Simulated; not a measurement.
# Bands by layer and vacuum level of monolayer H-MoS2, part 2 of 3

How far below the vacuum do the levels of monolayer H-MoS2 lie, and where along the normal do they sit?

What experiments report for this system:
- Band energy, valence band maximum at K above that at Gamma: 0.16 eV (scanning tunnelling spectroscopy; monolayer grown on HOPG; 77 K; Difference of STS thresholds assigned to K and Gamma; monolayer on graphite). “Determination of band alignment in the single-layer MoS2/WSe2 heterojunction”, 2015, pmc:4518320.
- Spin–orbit splitting, valence band splitting at K: 144 meV (ARPES, EDC fit, hv=31 eV; MBE-grown epitaxial monolayer islands on graphene/Ir(111); 20 K; From a fit to the energy distribution curve at K; supported on graphene/Ir(111)). “Narrow photoluminescence peak of epitaxial MoS2 on graphene/Ir(111)”, 2018, arxiv:1809.01886.
- Spin–orbit splitting, valence band splitting at K: 145 meV (ARPES; epitaxial monolayer on gold; Literature value cited from ref. 46; epitaxial monolayer on gold, substrate interaction possible). Quoted in “Excitons, trions and Rydberg states in monolayer MoS2 revealed by low temperature photocurrent spectroscopy”, 2020, arxiv:2004.02526.

DFT, r2SCAN, plane-wave PAW, default files, scalar-relativistic (the session's first sound run).

So far, gap on the k-mesh (eV): step 2 (the crystal that the slab is cut from) 1.18.

### Step 3. Relaxing the atoms

System of this step: MoS2. The cell holds 3 atoms: 2 S and 1 Mo. Cell: a = 3.184 Å, b = 3.184 Å, c = 18.104 Å, α = 90.0°, β = 90.0°, γ = 120.0°. It derives from MoS2. How the cell was made: sheets cut from a layered crystal; 1 sheet. Regions: L1, 1 atom (1 S); L2, 1 atom (1 Mo); L3, 1 atom (1 S). Vacuum lies along c.

Levels and vacuum steps follow bond lengths, so the atoms are relaxed first. A dispersion term is on.

Contents of input.yaml:

```yaml
crystal:
  lattice:
    - [3.183718949, 0.0, 0.0]
    - [-1.591859475, 2.757181488, 0.0]
    - [0.0, 0.0, 18.1039034533]
  atoms:
    - { symbol: S, position: [0.666666667, 0.333333333, 0.585724702] }
    - { symbol: Mo, position: [0.333333333, 0.666666667, 0.499996448] }
    - { symbol: S, position: [0.666666667, 0.333333333, 0.414275298] }
kpoints:
  mp_grid: { grid: [12, 12, 1] }
scf:
  occupations: { method: fermi_dirac, width: 0.02 }
  n_extra_bands: 8
hamiltonian:
  xc: r2scan
  pseudopotentials: { kind: paw }
  dispersion: d3bj
output:
  forces: true
  write_potential: true
  volumetric_format: []
relax:
  f_tol: 0.03
  max_steps: 45
```

Command:

```bash
dft run input.yaml --threads 2 --pin off --max-ram 4096MiB --backend cpu --events-out ev --progress --plain --runs-dir out
```

Numbers of over 12 decimals in the logs are rounded to 6 here.

The program printed:

```text
Warning: the atoms were moved onto the symmetric positions of the space group found under crystal.symmetry.tolerance 1.0e-5 (fractional; no operation is sought that the atoms, as they stand in a round, miss by more than twice it, and no atom is moved by as much as it), and the run uses the moved positions. Before a round's move an operation carried an atom to 8.57e-5 Å from where it should land, the largest such dist [...]
Warning: the engine holds no damping parameters fitted to this dispersion correction and functional, so the run takes those fitted to r2scan beside the three-body term, which d3bj leaves out (hamiltonian.dispersion, under Limitations)
[...]
Crystal: 3 atoms, lattice volume = 158.918 Å³
Basis set: ecut = 500 eV, 4033 PW (Γ), exchange–correlation on 96×96×540 points (64 copies of the dense FFT grid, shifted against one another)
Bands: 21, of which v1, the nominal top of the filled ones, is band 13 counted from 1 (12 counted from 0)
Symmetry: 12 space group operations
[...]
k-points: 19 of 144 (time reversal used)
[...]
SCF iter   1: F=—  HF=-6782.456027 eV  |F-HF|=—  |Δ(HF+E_count)|=         —  Δρ=5.58e-3  dr2=5.20e-2  dr2_τ=5.05e-2  ethr=1.77e-3  ⟨swp⟩=9.2  Hψ=2720  notcnv=0
[...]
SCF iter   6: F=-6782.502441 eV  HF=-6782.502437 eV  |F-HF|=3.60e-6  |Δ(HF+E_count)|=   3.39e-5  Δρ=5.62e-5  dr2=1.95e-6  dr2_τ=3.50e-7  ethr=5.37e-8  ⟨swp⟩=13.2  Hψ=3034  notcnv=0
SCF 1 converged in 6 iterations: F = -6782.502441 eV  dr2 = 1.95e-6
[...]
relax step   1: F+E_penalty+E_count = -6782.50244088 eV  Δ(F+E_penalty+E_count) = +0.000e0 eV  max|allowed force component| = 1.927e-2 eV/Å  Δτ_max = 0.0000 Å  (6 SCF iters, dr2 threshold 2.25e-5 eV, accepted)
[...]
iter 1 solved again at ethr=7.50e-9 eV; its pass at ethr=3.10e-3 eV (dr2=1.95e-6 eV) is discarded
[...]
SCF iter   4: F=-6782.502442 eV  HF=-6782.502442 eV  |F-HF|=6.09e-8  |Δ(HF+E_count)|=   3.69e-7  Δρ=7.41e-6  dr2=3.04e-8  dr2_τ=4.00e-9  ethr=3.85e-10  ⟨swp⟩=10.4  Hψ=2902  notcnv=0
SCF 2 converged in 4 iterations: F = -6782.502442 eV  dr2 = 3.04e-8
relax step   2: F+E_penalty+E_count = -6782.50244171 eV  Δ(F+E_penalty+E_count) = -8.332e-7 eV  max|allowed force component| = 1.977e-2 eV/Å  Δτ_max = 0.0000 Å  (4 SCF iters, accepted)
NSCF: frozen V_eff on 19 k-points
the band table was solved once a step of the walk had ended and its energy, with any forces and stress, was formed, with the checks that follow a solve (3665 applications of the Hamiltonian). They found nothing against the state; the energy, forces and stress were not computed again (output.eigenvalues in the input reference)
[...]
SCF iter   2: F=-6782.502442 eV  HF=-6782.502442 eV  |F-HF|=1.82e-8  |Δ(HF+E_count)|=   5.91e-8  Δρ=4.97e-6  dr2=4.73e-8  dr2_τ=3.53e-9  ethr=1.17e-10  ⟨swp⟩=10.0  Hψ=2375  notcnv=0
SCF 3 converged in 2 iterations: F = -6782.502442 eV  dr2 = 4.73e-8
[...]
WARN: The output density's exchange-correlation potential varies sharply where the density is thin. Do not read a vacuum level from v_tot or v_xc, or from such a field of the output density. On a cell that repeats whose density bears no net charge and no dipole along the vacuum's axis use v_es (v_loc + v_h of the components); under efield.dipole_correction with no amplitude use v_es + v_field, which holds any externa [...]
SCF converged after 2 iterations
Free energy (F): -6782.502442 eV
[...]
Internal energy: -6782.502442 eV  (E = F + TS)
E sigma→0 (E₀):  -6782.502442 eV
Fermi energy:    0.210535 eV
[...]
--- Forces (eV/Å), atoms counted from 1 ---
  atom   1  S      0.00000000     0.00000000    -0.01984621
  atom   2  Mo     0.00000000     0.00000000     0.00000000
  atom   3  S     -0.00000000     0.00000000     0.01984621
  max |Σ_I F_I| component: 2.78e-17 eV/Å
--- Band table (eV; the first three rows and the last of 19) ---
  k-point 0: bands = [... 9 lower, -2.5307, -2.3387, -2.3387, -0.6216, 2.2619, 2.2619, 2.5235, 2.5235, ... 4 higher]
  k-point 1: bands = [... 9 lower, -3.0855, -2.5066, -1.9453, -0.6819, 2.1476, 2.2564, 2.4018, 2.4495, ... 4 higher]
  k-point 2: bands = [... 9 lower, -3.0755, -2.9038, -1.8289, -0.9392, 1.8275, 2.1181, 2.1263, 2.8824, ... 4 higher]
  k-point 18: bands = [... 9 lower, -4.4131, -3.6798, -2.9421, -0.7129, 1.0510, 2.6406, 3.0890, 4.5145, ... 4 higher]
--- Relaxed structure (2 steps of the walk, 2 accepted, 0 SCFs on fresh bases) ---
  F+E_penalty+E_count = -6782.50244171 eV   max|allowed force component| = 1.977e-2 eV/Å
  atoms:
    - { symbol: S, position: [0.666667, 0.333333, 0.585724702] }
    - { symbol: Mo, position: [0.333333, 0.666667, 0.5] }
    - { symbol: S, position: [0.666667, 0.333333, 0.414275298] }
```

Wall time 16 s (2 threads of Arm Neoverse V2, shared host); peak memory 0.69 GiB.

No atom moved by 0.005 Å in the relaxation.

This step gave:

* free energy: -6782.5024 eV
* Fermi energy: 0.2105 eV
* gap on the k-mesh: 1.673 eV
* ionisation potential, upper face: 6.104 eV
* upper vacuum level less the lowest empty level (Kohn–Sham affinity): 4.432 eV
* ionisation potential, lower face: 6.104 eV

### Step 4. Layer-resolved bands, DOS and potential

The main run: bands along the zone's path, the projected DOS and the planar potential.

Contents of input.yaml:

```yaml
crystal:
  lattice:
    - [3.1837189488, 3.0e-10, 0.0]
    - [-1.5918594747, 2.757181488, 0.0]
    - [0.0, 0.0, 18.1039034533]
  atoms:
    - { symbol: S, position: [0.6666666667, 0.3333333333, 0.585724702] }
    - { symbol: Mo, position: [0.3333333333, 0.6666666667, 0.5] }
    - { symbol: S, position: [0.6666666667, 0.3333333333, 0.414275298] }
kpoints:
  mp_grid: { grid: [12, 12, 1] }
scf:
  occupations: { method: fermi_dirac, width: 0.02 }
  n_extra_bands: 8
hamiltonian:
  xc: r2scan
  pseudopotentials: { kind: paw }
output:
  forces: true
  write_potential: true
  volumetric_format: []
  efg: { contact_densities: true }
  dos:
    projected: true
    de: 0.05
    e_range: [-30, 12]
    method: { smearing: { sigma: 0.12, scheme: gaussian } }
  eigenstates:
    kpoints:
      - [0.33333333, 0.33333333, 0.0]
      - [0.31666667, 0.31666667, 0.0]
      - [0.3, 0.3, 0.0]
      - [0.28333333, 0.28333333, 0.0]
      - [0.26666667, 0.26666667, 0.0]
      - [0.25, 0.25, 0.0]
      # [... 40 more points ...]
      - [0.36666667, 0.26666667, 0.0]
      - [0.35, 0.3, 0.0]
    e_range: [-8.0, 6.0]
    unfold:
      supercell_matrix: [[1, 0, 0], [0, 1, 0], [0, 0, 1]]
      layers:
        axis: 3
        edges: [0.193328, 0.435706, 0.457136, 0.542864, 0.564294, 0.806672]
```

The program printed:

```text
[...]
Crystal: 3 atoms, lattice volume = 158.918 Å³
Basis set: ecut = 500 eV, 4033 PW (Γ), exchange–correlation on 96×96×540 points (64 copies of the dense FFT grid, shifted against one another)
Bands: 21, of which v1, the nominal top of the filled ones, is band 13 counted from 1 (12 counted from 0)
Symmetry: 12 space group operations
[...]
k-points: 19 of 144 (time reversal used)
[...]
SCF iter   1: F=—  HF=-6782.074384 eV  |F-HF|=—  |Δ(HF+E_count)|=         —  Δρ=5.58e-3  dr2=5.20e-2  dr2_τ=5.05e-2  ethr=1.77e-3  ⟨swp⟩=9.2  Hψ=2720  notcnv=0
[...]
SCF iter   8: F=-6782.120797 eV  HF=-6782.120797 eV  |F-HF|=2.35e-8  |Δ(HF+E_count)|=   4.34e-7  Δρ=3.10e-6  dr2=1.08e-8  dr2_τ=2.06e-9  ethr=3.85e-10  ⟨swp⟩=19.5  Hψ=3743  notcnv=0
SCF 1 converged in 8 iterations: F = -6782.120797 eV  dr2 = 1.08e-8
[...]
SCF converged after 8 iterations
Free energy (F): -6782.120797 eV
[...]
Internal energy: -6782.120797 eV  (E = F + TS)
E sigma→0 (E₀):  -6782.120797 eV
Fermi energy:    0.210639 eV
[...]
--- Forces (eV/Å), atoms counted from 1 ---
  atom   1  S     -0.00000000    -0.00000000     0.00791666
  atom   2  Mo    -0.00000000    -0.00000000     0.00000000
  atom   3  S     -0.00000000    -0.00000000    -0.00791666
  max |Σ_I F_I| component: 1.71e-16 eV/Å
[...]
atom   1  S  V_zz =    -5.891348   η = 0.0000   by run symmetry: allowed
            electrostatic potential = -1624.599923 V   contact ρ = 19741.298836 e/Å³
  atom   2  Mo V_zz =    -7.982771   η = 0.0000   by run symmetry: allowed
            electrostatic potential = -6338.646077 V   contact ρ = 594830.775911 e/Å³
  atom   3  S  V_zz =    -5.891348   η = 0.0000   by run symmetry: allowed
            electrostatic potential = -1624.599923 V   contact ρ = 19741.298836 e/Å³
--- Band table (eV; the first three rows and the last of 19) ---
  k-point 0: bands = [... 9 lower, -2.5306, -2.3386, -2.3386, -0.6215, 2.2620, 2.2620, 2.5236, 2.5236, ... 4 higher]
  k-point 1: bands = [... 9 lower, -3.0854, -2.5065, -1.9452, -0.6818, 2.1477, 2.2564, 2.4018, 2.4496, ... 4 higher]
  k-point 2: bands = [... 9 lower, -3.0754, -2.9038, -1.8289, -0.9392, 1.8276, 2.1182, 2.1264, 2.8825, ... 4 higher]
  k-point 18: bands = [... 9 lower, -4.4130, -3.6797, -2.9421, -0.7128, 1.0512, 2.6407, 3.0892, 4.5146, ... 4 higher]
```

Wall time 21 s (2 threads); peak memory 0.67 GiB.

This step gave:

```
free energy                                                         : -6782.1208 eV
Fermi energy                                                        : 0.2106 eV
share of occupied states in no projected shell                      : 0.011 of the occupied states in the window
upper vacuum level less the lowest empty level (Kohn–Sham affinity) : 4.431 eV
```

A(k,E), total over k along the path and E. Zero: valence-band maximum.

Values in eV⁻¹, 12 rows by 16 columns, each cell a mean:
```
1.56 1.31 0.74 0.47 0.95 1.17 1.45 1.25 1.14 1.15 1.09 0.78 0.60 0.81 1.56 1.57
0.44 1.07 1.76 1.91 2.33 2.61 2.40 2.57 2.52 2.04 1.55 1.50 1.48 1.39 0.70 0.43
0.89 0.65 0.59 0.83 0.54 0.29 0.24 0.25 0.36 0.52 0.53 0.47 0.41 0.41 0.71 0.89
0.22 0.13 0.13 0.15 0.16 0.20 0.22 0.21 0.17 0.14 0.12 0.12 0.12 0.12 0.15 0.22
0.87 0.60 0.26 0.30 0.73 0.94 0.92 0.93 0.88 0.40 0.20 0.24 0.37 0.57 0.78 0.87
0.21 0.57 1.29 1.63 1.27 0.98 0.66 0.85 1.06 1.32 1.31 1.58 1.55 0.81 0.35 0.21
0.75 0.93 0.86 1.00 0.91 1.44 2.38 1.88 1.28 1.42 1.61 1.23 1.09 1.56 1.01 0.74
1.19 1.01 1.02 0.82 1.81 2.20 1.90 2.11 1.88 1.19 0.94 0.62 0.49 0.57 1.32 1.23
1.65 1.96 1.76 2.03 1.38 0.62 0.30 0.40 1.07 1.59 1.16 1.10 1.09 1.14 1.30 1.58
1.31 0.66 1.14 0.82 0.38 0.16 0.12 0.14 0.24 0.60 1.18 1.38 1.35 1.10 0.77 1.34
1.17 1.51 0.97 0.75 0.81 0.81 0.68 0.75 0.84 0.80 0.90 0.89 0.83 1.21 1.62 1.18
0.20 0.15 0.11 0.09 0.10 0.19 0.32 0.25 0.12 0.09 0.13 0.35 0.59 0.41 0.20 0.20
```
Columns: k along the path (Å⁻¹) from 0 to 3.11; rows upwards: E (eV) from -6.87 to 3.95.

A(k,E), top over k along the path and E. Zero: valence-band maximum.

Ten even steps from '_' (0.01 eV⁻¹) to '@' (0.93 eV⁻¹), each cell a mean:
```
......________..--..............::--::::::..........--::....
------::::....__..==**%%@@%%**++::::::..____________..------
______....::--==++%%@@@@%%@@@@@@**==::............__________
______..::::--====--::........--======--::..________________
__________......____________________________________________
____________________________________________________________
____________________________________________________________
____________________..........______________________________
....____________..::::::..::::::::________________..........
______......::----::..______....::::::....::::--::....______
______..::==++==------::..::--======----========--..________
__..::==--::........::++##++--::..::++##**==----==++::..____
--==--....----::::----==--==--------::..::::------++++====--
--::..::--::..::======------====::--::....________..----::--
++++**++--::--====--::......::----::..::::::::::::::--##**++
==++******++++==--..__________..--==--......::::::::::--====
++==::::--++==::..________________::++**==--------------==++
==::....--::..______________________..::====----::::....::==
--==++++--::::::::..____________..::::....::----==========--
------::....____..::::::..::::::......::--::::..::--++==----
______________________......______________..------::..______
____________________________________________________________
```
Columns: k along the path (Å⁻¹) from 0 to 3.11; rows upwards: E (eV) from -6.87 to 3.95.

A(k,E), middle over k along the path and E. Zero: valence-band maximum.

Ten even steps from '0' (0.03 eV⁻¹) to '9' (1.39 eV⁻¹), each cell a mean:
```
652110123211111133334322234466
579753212466776533431122246865
113788888998789997435678874211
124676676421111356899888876421
663112221000000001111111112466
210000000000000000000000000012
000000000000000000000000000000
210000000012221100000000000112
564100013332223331000001124565
113554442110001124422444433211
000123321122222112355432200000
001111111136763212443211221000
221012334554444565311111122222
100121125788988744311000001111
113311244565556542123222222221
344444444310001354211122221133
321124431000000013443333333333
110121110000000001112222111011
123333332100000123321111122211
222111112333233321122210112222
000000000011221000000111110000
000000000000000000000000000000
```
Columns: k along the path (Å⁻¹) from 0 to 3.11; rows upwards: E (eV) from -6.87 to 3.95.

Peaks of A(k,E) at the labelled points: for each region the eleven nearest the zero at most, each over 6 % of that point's highest, and the highest may be left out; weight and spread sum the levels within three half widths or 0.3 eV, so near peaks share levels. Peaks of the spectral function, the first 40 of 73 rows:

| point | weight on | E (eV) | A (1/eV) | weight near the peak | rms spread of levels (eV) |
| --- | --- | --- | --- | --- | --- |
| K | total | -5.71 | 1.742 | 1 | 0 |
| K | total | -4.85 | 1.944 | 2 | 0.282 |
| K | total | -4.29 | 2.088 | 3 | 0.434 |
| K | total | -3.81 | 2.033 | 2 | 0.249 |
| K | total | -3.07 | 1.892 | 1 | 0 |
| K | total | -2.33 | 1.783 | 1 | 0 |
| K | total | -0.09 | 1.657 | 1 | 0 |
| K | total | 1.67 | 1.67 | 1 | 0 |
| K | total | 3.27 | 1.918 | 2 | 0.224 |
| K | total | 3.69 | 1.918 | 2 | 0.224 |
| K | top | -5.71 | 0.429 | 0.241 | 0 |
| K | top | -4.85 | 0.617 | 0.612 | 0.281 |
| K | top | -4.29 | 0.597 | 0.869 | 0.435 |
| K | top | -3.81 | 0.547 | 0.542 | 0.248 |
| K | top | -3.07 | 0.706 | 0.393 | 0 |
| K | top | -2.33 | 0.516 | 0.285 | 0 |
| K | top | -0.09 | 0.154 | 0.089 | 0 |
| K | top | 1.67 | 0.087 | 0.046 | 0 |
| K | top | 3.27 | 0.421 | 0.349 | 0.206 |
| K | top | 3.67 | 0.244 | 0.349 | 0.206 |
| K | middle | -5.71 | 0.496 | 0.292 | 0 |
| K | middle | -4.85 | 0.299 | 0.374 | 0.266 |
| K | middle | -4.27 | 0.532 | 0.781 | 0.389 |
| K | middle | -3.79 | 0.737 | 0.656 | 0.241 |
| K | middle | -3.07 | 0.206 | 0.065 | 0 |
| K | middle | -2.33 | 0.511 | 0.295 | 0 |
| K | middle | -0.09 | 1.249 | 0.766 | 0 |
| K | middle | 1.67 | 1.239 | 0.751 | 0 |
| K | middle | 3.29 | 0.96 | 1.161 | 0.219 |
| K | middle | 3.71 | 1.27 | 1.161 | 0.219 |
| Γ | total | -5.91 | 1.621 | 1 | 0 |
| Γ | total | -2.87 | 3.366 | 2 | 0 |
| Γ | total | -1.75 | 4.21 | 3 | 0.091 |
| Γ | total | -0.01 | 1.7 | 1 | 0 |
| Γ | total | 2.93 | 4.535 | 4 | 0.131 |
| Γ | total | 3.09 | 4.537 | 4 | 0.131 |
| Γ | top | -5.91 | 0.349 | 0.216 | 0 |
| Γ | top | -2.87 | 0.42 | 0.236 | 0 |
| Γ | top | -1.79 | 0.909 | 0.684 | 0.096 |
| Γ | top | -0.01 | 0.33 | 0.193 | 0 |

The DOS has structure finer than the step of the table below, so its rows give means over 1 eV, whole bins alone (the curve runs from -16.6 to 6.81 eV). Peaks (eV: height): total -12.8: 4.86, -4.1: 5.43, -3.4: 5.52, 2.3: 5.33; S 3p -5.3: 2.43, -4.1: 3.36, -3.4: 3.48, -1.8: 2.87; Mo 4d -3.4: 1.82, -0.9: 2.12, 2.3: 3.61, 2.6: 2.85; S 3s -12.8: 3.92; Mo 5p* 6.4: 0.926.

* holds the states left over by the projection beside any projected weight of its own. The DOS by E, zero at the valence-band maximum; means over each step; values in states/eV/cell:

| E (eV) | total | S 3p | Mo 4d | S 3s | Mo 5p* | Mo 5s |
| --- | --- | --- | --- | --- | --- | --- |
| -16 | 0 | 0 | 0 | 0 | 0 | 0 |
| -15 | 0.175 | 0.00392 | 8.7e-4 | 0.0999 | 5.3e-4 | 0.0696 |
| -14 | 0.650 | 0.0253 | 0.0176 | 0.436 | 0.00648 | 0.164 |
| -13 | 3.11 | 0.0706 | 0.392 | 2.54 | 0.0293 | 0.0756 |
| -12 | 0.0620 | 4.2e-4 | 0.0120 | 0.0494 | 1.3e-4 | 3.1e-5 |
| -11 | 0 | 0 | 0 | 0 | 0 | 0 |
| -10 | 0 | 0 | 0 | 0 | 0 | 0 |
| -9 | 0 | 0 | 0 | 0 | 0 | 0 |
| -8 | 0 | 0 | 0 | 0 | 0 | 0 |
| -7 | 0 | 0 | 0 | 0 | 0 | 0 |
| -6 | 1.14 | 0.700 | 0.332 | 0.0304 | 0.0196 | 0.0561 |
| -5 | 2.02 | 1.26 | 0.642 | 0.0412 | 0.0348 | 0.0352 |
| -4 | 2.66 | 1.63 | 0.727 | 0.172 | 0.0509 | 0.0787 |
| -3 | 2.52 | 1.53 | 0.909 | 0.0333 | 0.0437 | 0.00758 |
| -2 | 2.74 | 1.94 | 0.672 | 0.0646 | 0.0545 | 0.00716 |
| -1 | 2.32 | 1.20 | 1.01 | 0.0306 | 0.0518 | 0.0172 |
| 0 | 0.613 | 0.167 | 0.424 | 0.00710 | 0.0117 | 0.00253 |
| 1 | 0.00120 | 1.5e-4 | 9.6e-4 | 0 | 1.9e-5 | 6.6e-5 |
| 2 | 2.08 | 0.629 | 1.36 | 0.0127 | 0.0559 | 0.0210 |
| 3 | 3.31 | 1.17 | 1.89 | 0.0891 | 0.130 | 0.0325 |
| 4 | 1.75 | 0.761 | 0.827 | 0.0656 | 0.0932 | 5.1e-4 |
| 5 | 0.858 | 0.342 | 0.418 | 0.0646 | 0.0330 | 0 |
| 6 | 0.308 | 0.00336 | 0.00335 | 0.00608 | 0.279 | 0.0159 |

This run's widths, added to any smearing of the DOS itself: Gaussian 0.2 eV, Lorentzian 0.1 eV. Intensity against binding energy, zero at the valence-band maximum; values in % of the maximum within 13 eV:

| binding energy (eV) | 40.8 eV | 1486.7 eV | 5414.7 eV |
| --- | --- | --- | --- |
| -1.0 | 0.814 | 0.390 | 0.151 |
| -0.5 | 1.78 | 0.814 | 0.305 |
| 0.0 | 21.1 | 8.96 | 3.23 |
| 0.5 | 75.5 | 31.8 | 11.4 |
| 1.0 | 71.9 | 33.4 | 12.3 |
| 1.5 | 26.6 | 19.2 | 7.57 |
| 2.0 | 57.5 | 34.5 | 13.8 |
| 2.5 | 50.5 | 26.2 | 9.61 |
| 3.0 | 47.3 | 23.4 | 8.45 |
| 3.5 | 83.2 | 44.3 | 17.2 |
| 4.0 | 69.8 | 44.4 | 22.3 |
| 4.5 | 24.6 | 14.1 | 5.95 |
| 5.0 | 31.7 | 18.0 | 7.24 |
| 5.5 | 70.8 | 37.2 | 14.9 |
| 6.0 | 17.5 | 10.5 | 4.84 |
| 6.5 | 1.55 | 0.899 | 0.405 |
| 7.0 | 0.726 | 0.429 | 0.204 |
| 7.5 | 0.469 | 0.291 | 0.150 |
| 8.0 | 0.346 | 0.229 | 0.131 |
| 8.5 | 0.278 | 0.201 | 0.127 |
| 9.0 | 0.240 | 0.193 | 0.136 |
| 9.5 | 0.222 | 0.203 | 0.157 |
| 10.0 | 0.223 | 0.233 | 0.196 |
| 10.5 | 0.249 | 0.297 | 0.267 |
| 11.0 | 0.321 | 0.431 | 0.408 |
| 11.5 | 0.517 | 0.758 | 0.741 |
| 12.0 | 1.30 | 1.99 | 1.97 |
| 12.5 | 25.0 | 36.3 | 35.7 |
| 13.0 | 48.8 | 84.1 | 85.7 |
| 13.5 | 12.8 | 28.5 | 30.7 |
| 14.0 | 4.94 | 12.2 | 13.8 |
| 14.5 | 3.39 | 9.48 | 11.2 |
| 15.0 | 0.746 | 1.96 | 2.31 |
| 15.5 | 0.210 | 0.390 | 0.415 |
| 16.0 | 0.140 | 0.233 | 0.239 |
| 16.5 | 0.105 | 0.163 | 0.163 |

(Part 2 of 3 ends here.)

[Logs are printed without paths, hosts, clocks, repeated set-up lines and the standing remarks that a program may print on its own settings, such as how far it seeks lower states.]

[Hosts, paths, dates, database ids (printed as entryN), source tags and the programs' standing remarks are cut or masked in the printed files.]

[Maps of the electrostatic potential energy from the program leave out the sawtooth potential of an applied field or a dipole correction, so their vacuum need not be flat; work functions include it.]
